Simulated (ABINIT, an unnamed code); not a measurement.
# Li2O (Fm-3m): G0W0 on several meshes in ABINIT, part 2 of 2

Wanted: mesh dependence and cost of G0W0 for Li2O (Fm-3m).

ABINIT 10.8.3.22 (patched build); LDA and many-body steps on it, plane waves. Known limits of the many-body steps: not at the basis limit; coarse k mesh.

So far. Step 4 (4×4×4): The gap on the mesh goes from 4.84 eV to 7.26 eV, a correction of +2.42 eV. Step 5 (Empty states on the mesh, 6×6×6 mesh, 39 bands): On this mesh the gap is 4.840 eV.

## Step 6: Screening, 6×6×6 mesh, 35 bands, screening to 141.5 eV

This step: RPA screening on LDA, plane waves, norm-conserving pseudopotentials.

The input, run.abi:

```
acell 3*1.0 Angstrom
rprim 
  0.000000000000 2.305000000000 2.305000000000
  2.305000000000 0.000000000000 2.305000000000
  2.305000000000 2.305000000000 0.000000000000
ntypat 2
znucl 3 8
natom 3
typat 1 1 2
xred 
  0.250000000000 0.250000000000 0.250000000000
  0.750000000000 0.750000000000 0.750000000000
  0.000000000000 0.000000000000 0.000000000000
pp_dirpath "pseudos"
pseudos "Li.upf, O.upf"
ecut 36
ngkpt 6 6 6
nshiftk 1
shiftk 0 0 0
kptopt 1
chksymbreak 0
istwfk *1
occopt 1
irdwfk 1
optdriver 3
nband 35
ecuteps 5.2
inclvkb 2
awtr 1
symchi 1
indata_prefix "in"
outdata_prefix "out"
tmpdata_prefix "tmp"
```

Command:

```bash
abinit run.abi > log
```

Numbers of over 12 decimals in the logs are rounded to 6 here.

Output:

```text
.Version 10.8.3.22 of ABINIT. v10.8.2 released Aug 2026.

 Symmetries : space group Fm -3 m (#225); Bravais cF (face-center cubic)
[... echo of the input left out ...]
== DATASET  1 ==================================================================
-   mpi_nproc: 1, omp_nthreads: -1 (-1 if OMP is not activated)

--- !DatasetInfo
iteration_state: {dtset: 1, }
dimensions: {natom: 3, nkpt: 16, mband: 35, nsppol: 1, nspinor: 1, nspden: 1, mpw: 1724, }
cutoff_energies: {ecut:  36.0, pawecutdg:  -1.0, }
electrons: {nelect:   1.20000000E+01, charge:   0.00000000E+00, occopt:   1.00000000E+00, tsmear:   1.00000000E-02, }

 SCREENING: Calculation of the susceptibility and dielectric matrices

 Based on a program developped by R.W. Godby, V. Olevano, G. Onida, and L. Reining.
 Incorporated in ABINIT by V. Olevano, G.-M. Rignanese, and M. Torrent.
.Using double precision arithmetic ; gwpc =  8

[... cell and pseudopotentials left out ...]
--------------------------------------------------------------------------------

 ==== K-mesh for the wavefunctions ====
 Number of points in the irreducible wedge :    16
[... list of points left out ...]
 Together with 48 symmetry operations and time-reversal symmetry
 yields   216 points in the full Brillouin Zone.

 ==== Q-mesh for the screening function ====
 Number of points in the irreducible wedge :    16
[... list of points left out ...]
 Together with 48 symmetry operations and time-reversal symmetry
 yields   216 points in the full Brillouin Zone.

 setmesh: FFT mesh size selected  =    24x   24x   24
          total number of points  =        13824

 vcoul_init : cutoff-mode = AUXILIARY_FUNCTION
 q-points for optical limit:   1
     1)      0.000010    0.000020    0.000030

- screening: taking advantage of time-reversal symmetry
- Maximum band index for partially occupied states nbvw = 6
- Remaining bands to be divided among processors   nbcw = 29
- Number of bands treated by each node ~29

 Number of electrons calculated from density =   12.0000; Expected =   12.0000
 average of density, n =  0.072601
 r_s =    1.4870
 omega_plasma =   25.9912 [eV]

 calculating chi0 at frequencies [eV] :
  1    0.000000E+00    0.000000E+00
  2    0.000000E+00    2.599121E+01

--------------------------------------------------------------------------------
  q-point number  1        q = ( 0.000000, 0.000000, 0.000000) [r.l.u.]
--------------------------------------------------------------------------------
[... chi0 elements left out ...]
 For q-point:  0.000010 0.000020 0.000030
  dielectric constant =   2.7859
  dielectric constant without local fields =   3.0335

  Average fulfillment of the sum rule on Im[epsilon] for q-point    1 :     48.34  [%]
[... wings left out ...]
  q-point number  2        q = ( 0.166667, 0.000000, 0.000000) [r.l.u.]
--------------------------------------------------------------------------------
[... chi0 elements left out ...]
  Average fulfillment of the sum rule on Im[epsilon] for q-point    2 :     71.66  [%]

 [... 14 further q-points ...]
```

Numbers from this step:

```yaml
eps_infinity_with_local_fields_on_this_mesh_along_the_program_s_q_direction: 2.786
the_same_without_local_fields: 3.034
plasma_frequency: 25.99 eV
plane_waves_in_the_screening_matrix: 89
```

## Step 7: 6×6×6

This step: G0W0 on LDA, plane waves, norm-conserving pseudopotentials.

Changes to run.abi since step 6:

```diff
@@ -24,8 +24,17 @@
 irdwfk 1
-optdriver 3
+optdriver 4
 nband 35
+gwcalctyp 0
+ecutsigx 36
+symsigma 1
+nkptgw 2
+kptgw 
+  0.0000000000 0.0000000000 0.0000000000
+  0.5000000000 0.5000000000 0.0000000000
+bdgw 
+  4 10
+  5 9
 ecuteps 5.2
-inclvkb 2
-awtr 1
-symchi 1
+irdscr 1
+ppmodel 1
 indata_prefix "in"
```

Command:

```bash
abinit run.abi > log
```

Output:

```text
.Version 10.8.3.22 of ABINIT. v10.8.2 released Aug 2026.

 Symmetries : space group Fm -3 m (#225); Bravais cF (face-center cubic)
[... echo of the input left out ...]
== DATASET  1 ==================================================================
-   mpi_nproc: 1, omp_nthreads: -1 (-1 if OMP is not activated)

--- !DatasetInfo
iteration_state: {dtset: 1, }
dimensions: {natom: 3, nkpt: 16, mband: 35, nsppol: 1, nspinor: 1, nspden: 1, mpw: 1724, }
cutoff_energies: {ecut:  36.0, pawecutdg:  -1.0, }
electrons: {nelect:   1.20000000E+01, charge:   0.00000000E+00, occopt:   1.00000000E+00, tsmear:   1.00000000E-02, }

 SIGMA: Calculation of the GW corrections

 Based on a program developped by R.W. Godby, V. Olevano, G. Onida, and L. Reining.
 Incorporated in ABINIT by V. Olevano, G.-M. Rignanese, and M. Torrent.
.Using double precision arithmetic ; gwpc =  8

[... cell and pseudopotentials left out ...]
--------------------------------------------------------------------------------

 ==== K-mesh for the wavefunctions ====
 Number of points in the irreducible wedge :    16
[... list of points left out ...]
 Together with 48 symmetry operations and time-reversal symmetry
 yields   216 points in the full Brillouin Zone.

 ==== Q-mesh for screening function ====
 Number of points in the irreducible wedge :    16
[... list of points left out ...]
 Together with 48 symmetry operations and time-reversal symmetry
 yields   216 points in the full Brillouin Zone.

 vcoul_init : cutoff-mode = AUXILIARY_FUNCTION
 q-points for optical limit:   1
     1)      0.000010    0.000020    0.000030
 setmesh: FFT mesh size selected  =    36x   36x   36
          total number of points  =        46656

 Number of electrons calculated from density =   12.0000; Expected =   12.0000
[...]
number of omega for Sigma on real axis              0
 max omega for Sigma on real axis  [eV]           0.00
 zcut for avoiding poles [eV]                     0.10

 EPSILON^-1 parameters (SCR file):
 dimension of the eps^-1 matrix on file             89
 dimension of the eps^-1 matrix used                89
 number of plane-waves for wavefunctions          1687
 number of bands                                    35
 number of q-points in IBZ                          16
 number of frequencies                               2
 number of real frequencies                          1
 number of imag frequencies                          1

 matrix elements of self-energy operator (all in [eV])

 Perturbative Calculation

--- !SelfEnergy_ee
iteration_state: {dtset: 1, }
kpoint     : [   0.000,    0.000,    0.000, ]
spin       : 1
KS_gap     :    5.307
QP_gap     :    7.726
Delta_QP_KS:    2.419
data: !SigmaeeData |
     Band     E0 <VxcDFT>   SigX SigC(E0)      Z dSigC/dE  Sig(E)    E-E0       E
        4   0.575 -19.072 -24.738   4.244   0.789  -0.268 -20.194  -1.122  -0.546
        5   0.575 -19.072 -24.738   4.244   0.789  -0.268 -20.194  -1.122  -0.546
        6   0.575 -19.072 -24.738   4.244   0.789  -0.268 -20.194  -1.122  -0.546
[...]
--- !SelfEnergy_ee
iteration_state: {dtset: 1, }
kpoint     : [   0.500,    0.500,    0.000, ]
spin       : 1
KS_gap     :    6.272
QP_gap     :    8.902
Delta_QP_KS:    2.630
data: !SigmaeeData |
     Band     E0 <VxcDFT>   SigX SigC(E0)      Z dSigC/dE  Sig(E)    E-E0       E
[...]
8  13.891 -12.976  -5.959  -4.242   0.814  -0.228 -10.717   2.259  16.151
        9  13.891 -12.976  -5.959  -4.242   0.814  -0.228 -10.717   2.259  16.151

== END DATASET(S) ==============================================================
================================================================================

 -outvars: echo values of variables after computation  --------
           etotal      0.0000000000E+00
            nband          35
             nkpt          16
          spgroup         225
 [... the other variables as echoed above ...]

 Calculation completed.
```

This step gave:

```yaml
g0w0_gap_on_the_points_computed: 7.273 eV
starting_gap_on_the_mesh: 4.840 eV
k_of_the_valence_top: 0, 0, 0
k_of_the_conduction_bottom: 0.5, 0.5, 0
z_at_the_valence_top: 0.789
z_at_the_conduction_bottom: 0.859
least_direct_g0w0_gap_on_the_computed_points: 7.725 eV
```

Against G0W0 in ABINIT (4×4×4 mesh, 35 bands, screening to 141.5 eV, Godby-Needs plasmon pole), the gap moves by +0.015 eV.

## Step 8: The runs together

```tsv
run	mesh	bands	screening cutoff (eV)	DFT gap (eV)	gap on the mesh (eV)	direct (eV)	ε∞ used
4×4×4	4×4×4	35	141.5	4.840	7.258	7.714	2.83
6×6×6	6×6×6	35	141.5	4.840	7.273	7.725	2.79
```

## Step 9: Outcome

| Property | Result |
| --- | --- |
| 4×4×4 | 7.258 eV |
| 6×6×6 | 7.273 eV |
| known limits | not at the basis limit; coarse k mesh |

6×6×6: +0.015 eV against 4×4×4. Bands and cutoff are finite, so the gap is not at the basis limit. The miss can reach some tenths of an eV and take either sign; the mesh is an error of its own. In the G0W0 runs levels were corrected at 2 k points alone, so a gap called «on the mesh» is the least over those, and an edge elsewhere would be missed. The 4×4×4 mesh is coarse for this cell, which bears on the long-range parts of exchange and screening.

[Paths, hosts, dates, memory and timing lines, banners, echoed tables and standing remarks are left out of the program output.]

[Logs are printed without paths, hosts, clocks, repeated set-up lines and the standing remarks that a program may print on its own settings, such as how far it seeks lower states.]

[Runs of the session that timed out or met a known fault of the program may be left out.]

[Hosts, paths, dates, database ids (printed as entryN), source tags and the programs' standing remarks are cut or masked in the printed files.]

[G0W0 gaps are taken among the corrected bands and points alone; a level outside them can change the order at an edge.]

[Where the unnamed code stands beside ABINIT at settings called matched, ABINIT's density can come from a denser mesh and the files from another edition; pairs whose starting gaps differed by over 0.03 eV were left out, so agreement reads better than it is.]
